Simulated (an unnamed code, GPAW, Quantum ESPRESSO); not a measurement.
# Angle-resolved view of monolayer H-WTe2, part 6 of 7

Wanted: the bands by layer, the work function or ionisation potential, and valence spectra of monolayer H-WTe2. Spin–orbit coupling is left out of the bands unless a step names it.

unnamed code, Quantum ESPRESSO 7.5 and GPAW 26.7.0; DFT, LDA, plane-wave PAW, default files, scalar-relativistic (the session's first sound run).

So far. Step 4 (Layer-resolved bands, DOS and potential): The largest force component on a free atom is 0.124 eV/Å. The relaxation held a dispersion term that this run leaves out, so the two needn't agree; the term doesn't enter the levels.

## (9) GPAW, plane waves

This step: DFT, LDA, PAW datasets of GPAW, plane waves, scalar-relativistic (GPAW 26.7.0).

GPAW, with its own PAW datasets and plane waves, is a further check on the main run's cell.

run.py reads:

```python
import json
import numpy as np
from ase import Atoms
from ase.parallel import paropen
from gpaw import GPAW, PW, FermiDirac, Mixer, MixerDif, setup_paths

atoms = Atoms(['Te', 'W', 'Te'],
              cell=[[3.560991, -0.0, 0.0], [-1.780496, 3.083909, 0.0], [0.0, 0.0, 18.585591]],
              scaled_positions=[[0.333333, 0.666667, 0.594623], [0.666667, 0.333333, 0.500032], [0.333333, 0.666667, 0.405442]],
              pbc=(True, True, True))
params = dict(mode=PW(420),
              xc='LDA',
              kpts={'size': (12, 12, 1), 'gamma': True},
              occupations=FermiDirac(0.02),
              nbands=-8,
              maxiter=200,
              txt='gs.txt',
              mixer=Mixer(0.05, 8, 80))
atoms.calc = calc = GPAW(**params)
atoms.get_potential_energy()
ef = calc.get_fermi_level()
nk, ns = len(calc.get_ibz_k_points()), calc.get_number_of_spins()
out = dict(free=atoms.get_potential_energy(force_consistent=True), ef=ef, nel=calc.get_number_of_electrons(), cell=atoms.cell[:], frac=atoms.get_scaled_positions(wrap=False),
           eig=[[calc.get_eigenvalues(k, s) for k in range(nk)] for s in range(ns)], forces=atoms.get_forces(apply_constraint=False))
out['v'] = calc.get_electrostatic_potential().mean(axis=(0, 1))
out['site_potential'] = calc.get_atomic_electrostatic_potentials()
dos = calc.dos(shift_fermi_level=False)
e = ef + np.arange(-30, 12, 0.05)
out['e'], out['dos'] = e - ef, dos.raw_dos(e, width=0.12)
kpts = [[0.333333, 0.333333, 0.0], [0.316667, 0.316667, 0.0], [0.3, 0.3, 0.0], [0.283333, 0.283333, 0.0], ..., [0.35, 0.3, 0.0]]  # list cut here
bands = calc.fixed_density(kpts=kpts, symmetry='off', txt='bands.txt', convergence={'bands': -2})
out['band_e'] = [[bands.get_eigenvalues(k, s) for k in range(len(kpts))] for s in range(ns)]
bands.write('bands.gpw', mode='all')
with paropen('out.json', 'w') as f:
    json.dump(out, f, default=lambda a: a.tolist())
```

Command:

```sh
$ OMP_NUM_THREADS=1 mpirun -n 8 gpaw python run.py > run.log
```

Numbers of over 12 decimals in the logs are rounded to 6 here.

The program printed:

```text
__  _  _
 | _ |_)|_||  |
 |__||  | ||/\| - 26.7.0

units:  Angstrom and eV
cores:  8
OpenMP: True

Versions:

Paths:

Git-hashes:

OMP_NUM_THREADS: 1

Environment variables:
  GPAW_CPUPY:          False
  GPAW_DEBUG:          False
  GPAW_MPI_BACKEND:    cgpaw
  GPAW_MPI_OPTIONS:    None
  GPAW_NO_C_EXTENSION: False
  GPAW_NO_GPU_MPI:     False
  GPAW_TRACE:          False
  GPAW_USE_GPUS:       False

Input parameters:
  mode=PW(ecut=420.0),
  kpts=MonkhorstPack(size=(12, 12, 1), gamma=True),
  maxiter=200,
  mixer=Pulay(name='pulay', nmaxold=8, beta=0.05, weight=80, sigma=0.015, g_ss=None),
  nbands=-8,
  occupations=Occupations(name='fermi-dirac', width=0.02, fixmagmom=False),
  xc=XC(name='LDA')

Diagonalizing LCAO Hamiltonian
Converting LCAO to pw mode

        Te

           W

        Te

Atoms  # Å, Bohr magnetons
|   | symbol |         x |        y |         z |    initial magnetic moments |
|---|--------|-----------|----------|-----------|-----------------------------|
| 0 |     Te | -0.000002 | 2.055940 | 11.051420 | ( 0.0000,  0.0000,  0.0000) |
| 1 |      W |  1.780497 | 1.027969 |  9.293390 | ( 0.0000,  0.0000,  0.0000) |
| 2 |     Te | -0.000002 | 2.055940 |  7.535379 | ( 0.0000,  0.0000,  0.0000) |

Unit cell  # Å
| periodic |         x |         y |         z |   lengths |     angles |
|----------|-----------|-----------|-----------|-----------|------------|
|      yes |  3.560991 | -0.000000 |  0.000000 |  3.560991 |  90.000000 |
|      yes | -1.780496 |  3.083909 |  0.000000 |  3.560992 |  90.000000 |
|      yes |  0.000000 |  0.000000 | 18.585591 | 18.585591 | 120.000004 |

Number of symmetries: 1
Symmetry operations  # r_c * U_cc + t_c -> r_c
|   | kind |            matrix            |
|---|------|------------------------------|
| 0 |  E   |  1, 0, 0,  0, 1, 0,  0, 0, 1 |

BZ-sampling:
  Number of BZ points: 144
  Number of IBZ points: 74

  Monkhorst-Pack size: [12, 12, 1]
  Monkhorst-Pack shift: [0.041667, 0.041667, 0.0]

K-points  # in reciprocal-cell coordinates
|     |                                coordinates |     weight |
|-----|--------------------------------------------|------------|
|   0 | ( -0.00000000,  -0.00000000,   0.00000000) | 0.00694444 |
|   1 | ( -0.00000000,   0.08333333,   0.00000000) | 0.01388889 |
|   2 | ( -0.00000000,   0.16666667,   0.00000000) | 0.01388889 |
|   3 | ( -0.00000000,   0.25000000,   0.00000000) | 0.01388889 |
|   4 | ( -0.00000000,   0.33333333,   0.00000000) | 0.01388889 |
|   5 | ( -0.00000000,   0.41666667,   0.00000000) | 0.01388889 |
|   6 | ( -0.00000000,   0.50000000,   0.00000000) | 0.00694444 |
|   7 | (  0.08333333,  -0.41666667,   0.00000000) | 0.01388889 |
|   8 | (  0.08333333,  -0.33333333,   0.00000000) | 0.01388889 |
|   9 | (  0.08333333,  -0.25000000,   0.00000000) | 0.01388889 |
| ... |                                            |            |
|  73 | (  0.50000000,   0.50000000,   0.00000000) | 0.00694444 |

Plane wave coefficients: 4038
Cutoff: 420.0 eV

Spin-components: 1 (collinear spins)
Bands:           21
Projectors:      16
Spin-degeneracy: 2
Datatype:        complex128

  Storage: CPU
  Wave functions: 98_088_480 bytes (12_261_060 per core)
  Projectors: 107_430_240 bytes (13_428_780 per core)

Parallelization:
  kpt:    8
  domain: 1
  band:   1

Density:
  Valence electrons: 26.0
  Components: 1
  Grid points: [18 18 90]
  Charge: 0.0  # |e|

Potential:
  Grid points: [18 18 90]

species:
  Te:
    name:    Tellurium
    Z:       52.0
    valence: 6
    core:    46
    charge:  0.0  # [|e|]
    file:    Te.LDA.gz
    compensation charges:
      type: gauss
      rc: 0.36  # [Å]
      lmax: 2
    cutoffs:
      filter: 2.09  # [Å]
      core: 3.17  # [Å]
    projectors
    | kind |    occ | energy [eV] | rcut [Å] |
    |------|--------|-------------|----------|
    |   5s |  2.000 |     -15.337 |    1.180 |
    |   5p |  4.000 |      -6.113 |    1.196 |
    |    s |        |      11.875 |    1.180 |
    |    p |        |      21.098 |    1.196 |
    |    d |        |       0.000 |    1.238 |

    Using partial waves for Te as LCAO basis

  W:
    name:    Tungsten
    Z:       74.0
    valence: 14
    core:    60
    charge:  0.0  # [|e|]
    file:    W.LDA.gz
    compensation charges:
      type: gauss
      rc: 0.40  # [Å]
      lmax: 2
    cutoffs:
      filter: 2.36  # [Å]
      core: 3.02  # [Å]
    projectors
    | kind |    occ | energy [eV] | rcut [Å] |
    |------|--------|-------------|----------|
    |   5s |  2.000 |     -79.053 |    1.344 |
    |   6s |  2.000 |      -5.886 |    1.344 |
    |   5p |  6.000 |     -43.417 |    1.355 |
    |   6p |  0.000 |      -1.469 |    1.355 |
    |   5d |  4.000 |      -4.693 |    1.228 |
    |    d |        |      22.518 |    1.228 |

    Using partial waves for W as LCAO basis

Reference energy: -807791.098500  # eV

eigensolver:
  PPCG
  Converge bands: occupied
  niter=2

density mixing:
  Pulay-Mixer
  Linear mixing parameters: 0.05
  Old densities: 8
  Fourier metric: weight=80, sigma=0.015

occupation numbers:
  Fermi-Dirac:
    width: 0.0200  # eV

poisson solver:
  ecut: 3360.0  # eV

xc functional:
  name: None

convergence criteria:
- Maximum [total energy] change in last 3 cyles: 0.0005 eV / valence electron
- Maximum integral of absolute [dens]ity change: 0.0001 electrons / valence electron
- Maximum integral of absolute [eigenst]ate change: 4e-08 eV^2 / valence electron
maximum number of iterations: 200

SCF iterations
|iter     |      energy | eigst |  dens |
|---------|-------------|-------|-------|
|iter:   1|  -21.000921 | -0.04 |       |
|iter:   2|  -20.914558 | -1.69 | -1.18 |
|iter:   3|  -20.774773 | -2.29 | -1.23 |
|iter:   4|  -20.687046 | -2.20 | -1.35 |
|iter:   5|  -20.684089 | -3.20 | -1.70 |
|iter:   6|  -20.679356c| -3.19 | -1.83 |
|iter:   7|  -20.679583c| -3.78 | -2.44 |
|iter:   8|  -20.679228c| -4.03 | -2.59 |
|iter:   9|  -20.679208c| -5.05 | -3.25 |
|iter:  10|  -20.679207c| -5.55 | -3.45 |
|iter:  11|  -20.679206c| -6.13 | -3.94 |
|iter:  12|  -20.679206c| -6.55 | -4.10c|
|iter:  13|  -20.679206c| -7.00 | -4.27c|
|iter:  14|  -20.679206c| -7.27 | -4.49c|
|iter:  15|  -20.679206c| -7.71c| -5.01c|

Converged in 15 steps
Energy contributions relative to reference atoms: (reference = -807791.098500)

Energy contributions:
  Kinetic:          23.002433
  Coulomb:         -22.663356
  Zero:              0.041091
  External:          0.000000
  Xc:              -21.059373
  Entropy:          -0.000000
  Spinorbit:         0.000000
  ----------------------------
  Free energy:     -20.679206
  Extrapolated:    -20.679206

dipole moment: (-2.992668, 1.727703, -0.000515)  # |e|*Ang

Fermi level: 0.189
Eigenvalues  # (at kpt = [-0.000, -0.000, 0.000])
| band index |      eig [eV] | occ [0-2] |
|------------|---------------|-----------|
|          0 |       -73.896 |     2.000 |
|        ... |               |           |
|          5 |       -12.051 |     2.000 |
|          6 |        -5.795 |     2.000 |
|          7 |        -2.283 |     2.000 |
|          8 |        -2.283 |     2.000 |
|          9 |        -2.009 |     2.000 |
|         10 |        -1.296 |     2.000 |
|         11 |        -1.296 |     2.000 |
|         12 |        -0.610 |     2.000 |
|         13 |         2.833 |     0.000 |
|         14 |         2.833 |     0.000 |
|         15 |         3.175 |     0.000 |
|         16 |         3.175 |     0.000 |
|         17 |         3.888 |     0.000 |
|         18 |         4.473 |     0.000 |
|         19 |         4.949 |     0.000 |
|         20 |         5.638 |     0.000 |

Gap: 0.949 eV
Transition (v -> c):
  (s=0, k=52, n=12, [0.33, 0.33, 0.00]) -> (s=0, k=52, n=13, [0.33, 0.33, 0.00])
No difference between direct/indirect transitions

Forces  # eV/Ang
|        x |        y |        z |
|----------|----------|----------|
|  0.00003 | -0.00002 |  0.01728 |  # Te   0
| -0.00006 |  0.00003 |  0.00022 |  # W    1
|  0.00003 | -0.00002 | -0.01751 |  # Te   2

```

Numbers from this step:

```
free energy                                                         : -20.68 eV
Fermi energy                                                        : 0.1886 eV
gap on the k-mesh                                                   : 0.9488 eV
ionisation potential, upper face                                    : 5.103 eV
upper vacuum level less the lowest empty level (Kohn–Sham affinity) : 4.154 eV
ionisation potential, lower face                                    : 5.103 eV
```

A(k,E), total over k along the path and E. Zero: valence-band maximum.

Ten even steps from '_' (0.02 eV⁻¹) to '@' (4.40 eV⁻¹), each cell a mean:
```
________....::::--::::--++==::::--::::....====--++**==..____
::..____________..--##@@%%@@##==..____..--::--------::....::
--==--::::::....--++++::..::++++++==--::..____......::++==--
::::------==++****--..________::======----------------..::::
____::====------..______________..::----======--------..____
::::..__......______________________________________..::--::
..________________________________________________________..
--::..________________......__________________________..::--
__..::----::::--====--------------::..__....::------::::..__
______..::======----==******++====++++**++++====::..________
::::::--::..::----==----------==++++++======----====::::::::
::....__..::::::==++**%%%%%%##==------::..........--::....::
______..--::------==--::....--==--....::::------::::--..____
++++++++==--------::__________..----..______......::--++++++
::--====----::::..______________..----::..::::------------::
----..::====--..__________________..--==++::........__..::--
--::--::::----::__________________..--::..::--::::::::::::--
====----::____..::::..______..::::::..::::__..........::====
____..____________..::::::::::..________..::........::::..__
____________________________________________::::::..________
____________________________________________________________
____________________________________________________________
```
Columns: k along the path (Å⁻¹) from 0 to 2.78; rows upwards: E (eV) from -7.22 to 3.84.

Peaks of A(k,E) at the labelled points: for each region the eleven nearest the zero at most, each over 6 % of that point's highest, and the highest may be left out; weight and spread sum the levels within three half widths or 0.3 eV, so near peaks share levels. Peaks of the spectral function, the first 40 of 73 rows:

```csv
point,weight on,E (eV),A (1/eV),weight near the peak,rms spread of levels (eV)
K,total,-4.94,2.888,2,0.116
K,total,-4.76,2.928,2,0.116
K,total,-4.04,2.389,1,0
K,total,-3.1,3.941,2,0.05
K,total,-1.68,2.217,1,0
K,total,0,2.226,1,0
K,total,0.96,2.233,1,0
K,total,2.32,2.312,1,0
K,total,2.92,2.311,1,0
K,top,-4.94,0.741,0.502,0.116
K,top,-4.76,0.723,0.502,0.116
K,top,-4.04,0.623,0.259,0
K,top,-3.1,1.263,0.643,0.049
K,top,-1.68,0.628,0.285,0
K,top,0,0.253,0.112,0
K,top,2.32,0.635,0.288,0
K,top,2.92,0.292,0.114,0
K,middle,-4.74,0.313,0.185,0.113
K,middle,-4.04,0.368,0.155,0
K,middle,-3.16,0.692,0.32,0.019
K,middle,-1.68,0.339,0.148,0
K,middle,0,1.337,0.609,0
K,middle,0.96,1.462,0.668,0
K,middle,2.32,0.553,0.216,0
K,middle,2.92,1.19,0.539,0
Γ,total,-5.5,2.142,1,0
Γ,total,-1.98,4.872,3,0.129
Γ,total,-1,4.537,2,0
Γ,total,-0.32,2.395,1,0
Γ,total,3.14,5.018,4,0.171
Γ,total,3.46,5.074,4,0.171
Γ,top,-5.5,0.533,0.249,0
Γ,top,-1.96,0.643,0.54,0.133
Γ,top,-1.72,0.846,0.54,0.133
Γ,top,-1,0.74,0.318,0
Γ,top,-0.32,0.509,0.217,0
Γ,top,3.14,1.71,1.399,0.171
Γ,top,3.46,1.813,1.399,0.171
Γ,middle,-5.5,0.851,0.398,0
Γ,middle,-2,2.53,1.242,0.067
```

From the valence-band maximum. Table of planar mean, electrostatic potential by z:

```
z (Å)  planar mean, electrostatic potential (eV)
    0                                       5.10
    1                                       5.10
    2                                       5.10
    3                                       5.10
    4                                       5.10
    5                                       5.05
    6                                       4.20
    7                                      -7.55
    8                                      -10.7
    9                                      -13.9
   10                                      -5.81
   11                                      -19.7
   12                                      0.588
   13                                       4.82
   14                                       5.09
   15                                       5.10
   16                                       5.10
   17                                       5.10
   18                                       5.10
```

The DOS has structure finer than the step of the table below, so its rows give means over 0.5 eV, whole bins alone (the curve runs from -14.3 to 4.88 eV). Peaks (eV: height): -11.02: 3.36, -3.52: 3.77, -1.52: 6.94, -0.52: 3.7, 1.98: 5.03, 2.38: 4.34, 3.98: 3.98.

Table of DOS by E, zero at the valence-band maximum; means over each step:

| E (eV) | DOS (states/eV/cell) |
| --- | --- |
| -14.0 | 0 |
| -13.5 | 0.00164 |
| -13.0 | 0.339 |
| -12.5 | 0.578 |
| -12.0 | 0.727 |
| -11.5 | 1.70 |
| -11.0 | 2.69 |
| -10.5 | 1.93 |
| -10.0 | 0.0311 |
| -9.5 | 0 |
| -9.0 | 0 |
| -8.5 | 0 |
| -8.0 | 0 |
| -7.5 | 0 |
| -7.0 | 0 |
| -6.5 | 0 |
| -6.0 | 0.256 |
| -5.5 | 1.23 |
| -5.0 | 1.80 |
| -4.5 | 2.36 |
| -4.0 | 1.99 |
| -3.5 | 2.71 |
| -3.0 | 2.52 |
| -2.5 | 2.72 |
| -2.0 | 1.75 |
| -1.5 | 4.26 |
| -1.0 | 2.81 |
| -0.5 | 3.17 |
| 0.0 | 0.423 |
| 0.5 | 0.00187 |
| 1.0 | 0.222 |
| 1.5 | 2.52 |
| 2.0 | 3.77 |
| 2.5 | 3.26 |
| 3.0 | 1.71 |
| 3.5 | 1.97 |
| 4.0 | 2.95 |
| 4.5 | 1.85 |

Levels are drawn here with a half width of 0.15 eV, so heights of A(k,E) don't compare between steps with other widths.

(Part 6 of 7 ends here.)

[Logs are printed without paths, hosts, clocks, repeated set-up lines and the standing remarks that a program may print on its own settings, such as how far it seeks lower states.]

[Hosts, paths, dates, database ids (printed as entryN), source tags and the programs' standing remarks are cut or masked in the printed files.]

[Maps of the electrostatic potential energy from the unnamed code leave out the sawtooth potential of an applied field or a dipole correction, so their vacuum need not be flat; work functions include it.]
